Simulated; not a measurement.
# Collinear magnetic orders of LiMnO2, part 2 of 2

Aim: find out whether LiMnO2 carries moments, and which collinear order costs least.

Plane-wave spin-polarised DFT; first run at LDA with U = 4 eV on Mn d; each input names its own settings.

So far, largest site moment (μB): step 2 (start 1: ferro +) 3.29; step 5 (start 4: antiferro q=(0,1/2,0) +−) 3.26; step 6 (start 5: antiferro q=(0,1/2,1/2) +−) 3.27; step 7 (start 6: antiferro q=(0,1/2,0) +−) 3.26; step 8 (start 7: antiferro q=(1/2,1/2,1/2) +−) 3.28.

**9. Start 8: antiferro q=(1/2,1/2,0) +−**

The same order again, its shells started from the orbital state of the lowest run.

Input file input.yaml:

```yaml
crystal:
  lattice:
    - [5.4407413038, -2.80987449, 0.0]
    - [5.4407413038, 0.0, 0.0]
    - [-2.3676886048, 0.0, 4.8062556516]
  atoms:
    - { symbol: Li, position: [0.0, 0.5, 0.5] }
    - { symbol: Li, position: [0.5, 0.5, 0.5] }
    - { symbol: Mn, position: [0.0, 0.0, 0.0], spin: 4.5 }
    - { symbol: Mn, position: [0.5, 0.0, 0.0], spin: -4.5 }
    - { symbol: O, position: [0.0, 0.72637246, 0.23376538] }
    - { symbol: O, position: [0.5, 0.72637246, 0.23376538] }
    - { symbol: O, position: [0.0, 0.27362754, 0.76623462] }
    - { symbol: O, position: [0.5, 0.27362754, 0.76623462] }
magnetization:
  spin_polarized: true
kpoints:
  mp_grid: { grid: [5, 10, 6] }
hamiltonian:
  xc: lda
  hubbard:
    occupation_matrices:
      a1_more:
        matrix:
          - [0.996, 0.0011, -0.0006, 0.0004, 0.0007]
          - [0.0011, 0.9872, -0.0036, -0.0065, 0.0033]
          - [-0.0006, -0.0036, 0.6227, -0.0022, 0.2254]
          - [0.0004, -0.0065, -0.0022, 0.9913, 0.0016]
          - [0.0007, 0.0033, 0.2254, 0.0016, 0.862]
      a1_less:
        matrix:
          - [0.0907, -0.0109, -0.0009, 0.0055, -0.0005]
          - [-0.0109, 0.1204, -0.0039, 0.0249, -0.0019]
          - [-0.0009, -0.0039, 0.2188, -0.002, -0.0826]
          - [0.0055, 0.0249, -0.002, 0.119, -0.0011]
          - [-0.0005, -0.0019, -0.0826, -0.0011, 0.1341]
    sites:
      - { site: 2, l: d, u_eff: 4.0, starting_ns: [{ spin: up, occupation_matrix: a1_more }, { spin: down, occupation_matrix: a1_less }] }
      - { site: 3, l: d, u_eff: 4.0, starting_ns: [{ spin: up, occupation_matrix: a1_less }, { spin: down, occupation_matrix: a1_more }] }
scf:
  occupations: { method: fermi_dirac, width: 0.02 }
  lower_state_search: "off"
checkpoint:
  write: ground.run
  compress: false
  write_wavefunctions: false
  write_every: 100000
```

Command:

```sh
$ dft run input.yaml --threads 2 --pin off --max-ram 5120MiB --backend cpu --events-out ev --progress --plain --runs-dir out
```

Elapsed: 25 s, on 2 threads of Arm Neoverse V2, shared host; peak memory 0.9 GiB; 45 s of CPU time.

The run ends antiferromagnetic, with moments up to 3.28 μB, 6.32 meV an atom below the first run in free energy.

It ends on the same state as the earlier run of this order.

**10. Run 9 (ferro +)**

The same order again, its shells started from the orbital state of the lowest run.

Input file input.yaml:

```yaml
crystal:
  lattice:
    - [2.7203706519, -1.404937245, 0.0]
    - [2.7203706519, 1.404937245, 0.0]
    - [-2.3676886048, 0.0, 4.8062556516]
  atoms:
    - { symbol: Li, position: [0.5, 0.5, 0.5] }
    - { symbol: Mn, position: [0.0, 0.0, 0.0], spin: 4.5 }
    - { symbol: O, position: [0.72637246, 0.72637246, 0.23376538] }
    - { symbol: O, position: [0.27362754, 0.27362754, 0.76623462] }
magnetization:
  spin_polarized: true
kpoints:
  mp_grid: { grid: [10, 10, 6] }
hamiltonian:
  xc: lda
  hubbard:
    occupation_matrices:
      a1_more:
        matrix:
          - [0.996, 0.0011, -0.0006, 0.0004, 0.0007]
          - [0.0011, 0.9872, -0.0036, -0.0065, 0.0033]
          - [-0.0006, -0.0036, 0.6227, -0.0022, 0.2254]
          - [0.0004, -0.0065, -0.0022, 0.9913, 0.0016]
          - [0.0007, 0.0033, 0.2254, 0.0016, 0.862]
      a1_less:
        matrix:
          - [0.0907, -0.0109, -0.0009, 0.0055, -0.0005]
          - [-0.0109, 0.1204, -0.0039, 0.0249, -0.0019]
          - [-0.0009, -0.0039, 0.2188, -0.002, -0.0826]
          - [0.0055, 0.0249, -0.002, 0.119, -0.0011]
          - [-0.0005, -0.0019, -0.0826, -0.0011, 0.1341]
    sites:
      - { site: 1, l: d, u_eff: 4.0, starting_ns: [{ spin: up, occupation_matrix: a1_more }, { spin: down, occupation_matrix: a1_less }] }
scf:
  occupations: { method: fermi_dirac, width: 0.02 }
  lower_state_search: "off"
checkpoint:
  write: ground.run
  compress: false
  write_wavefunctions: false
  write_every: 100000
```

Wall time 15 s (2 threads); peak memory 0.64 GiB.

The run ends ferromagnetic, with moments up to 3.29 μB.

It ends on the same state as the earlier run of this order.

**11. Ranking**

Lowest of the starts tried; no proof of the ground state. Ranking, by row:

```
                 typed order        final state  order kept  energy over the lowest (meV an atom)  energy (meV a magnetic atom)  largest moment (μB)  net moment (μB a cell)  atoms
  antiferro q=(0,1/2,1/2) +-  antiferromagnetic         yes                                     0                             0                3.266                       0      8
    antiferro q=(0,1/2,0) +-  antiferromagnetic         yes                                 0.013                         0.054                3.265                       0      8
antiferro q=(1/2,1/2,1/2) +-  antiferromagnetic         yes                                  8.35                          33.4                3.278                       0      8
  antiferro q=(1/2,1/2,0) +-  antiferromagnetic         yes                                 8.733                         34.93                3.277                       0      8
                     ferro +      ferromagnetic         yes                                 15.05                         60.21                3.292                       4      4
```

**12. Do the couplings give these energies?**

Couplings from a run on the lowest state (constrained moments), the nearest shells, then any above a tenth of the largest J:

```
 pair  distance (Å)  mean J (meV)  range within the shell (meV)
Mn–Mn          2.81         -11.2                             0
Mn–Mn          3.06         -3.24                          0.26
Mn–Mn          5.02        0.0724                         0.068
Mn–Mn          5.36       -0.0639                             0
Mn–Mn          5.44       -0.0291                             0
Mn–Mn          5.62        -0.362                             0
Mn–Mn          5.70        -0.212                             0
Mn–Mn          6.05        0.0646                        0.0094
```

With E = −Σ J e·e over ordered pairs, summed pair by pair out to 11.66 Å, the orders cost (meV a magnetic atom):

```
                 typed order  self-consistent  from the couplings
  antiferro q=(0,1/2,1/2) +-              0.0                 0.0
    antiferro q=(0,1/2,0) +-              0.1                 0.1
antiferro q=(1/2,1/2,1/2) +-             33.4                31.2
  antiferro q=(1/2,1/2,0) +-             34.9                32.6
                     ferro +             60.2                57.1
```

**13. Outcome**

| Quantity | Value |
| --- | --- |
| lowest state found | antiferromagnetic (typed antiferro q=(0,1/2,1/2) +−) |
| largest site moment in that state | 3.27 μB |
| net moment a cell in that state | 0 μB |
| next state | antiferromagnetic, 0.0538 meV a magnetic atom higher |

**Reading.** Of the runs that finished, the antiferromagnetic state from the start «antiferro q=(0,1/2,1/2) +−» lies lowest, with moments up to 3.27 μB, 0.054 meV a magnetic atom below the next, another antiferromagnetic state. The two lowest states lie so close that the mesh, the functional or spin–orbit coupling could swap them. The moments on Mn change by no more than 1 % between the orders, so they keep their size. A coupling run on the lowest state with moments reads a negative rotation (-2.5 meV a cell at q = (0.33, -0.40, 0.20) of its cell, a point of a coarse mesh), so another order, collinear or not, may lie lower; for orders in the ranking the self-consistent energies outweigh this reading. The couplings rank the orders as the self-consistent runs do; the largest miss is 3.11 meV, on an order at 60.2 meV.

What this leaves open: The k meshes of the cells are not all equivalent, which blurs small differences. Only 5 distinct collinear end states were compared; further patterns, canted and longer-period orders are not in the ranking. The cell is a computed entry of a database, at its computed volume; whether it is the phase that this substance takes at low temperature was not checked, so the results belong to this structure alone. The program's own search for lower states was off in the run that this rests on.

[Logs and program files are shortened in this print: banners, set-up blocks, solver, clock and traceback lines can be left out without a mark of their own.]

[Logs are printed without paths, hosts, clocks, repeated set-up lines and the standing remarks that a program may print on its own settings, such as how far it seeks lower states.]

[Hosts, paths, dates, database ids (printed as entryN), source tags and the programs' standing remarks are cut or masked in the printed files.]

[Where a cell is said to come from a database of computed structures, the database is the Materials Project.]
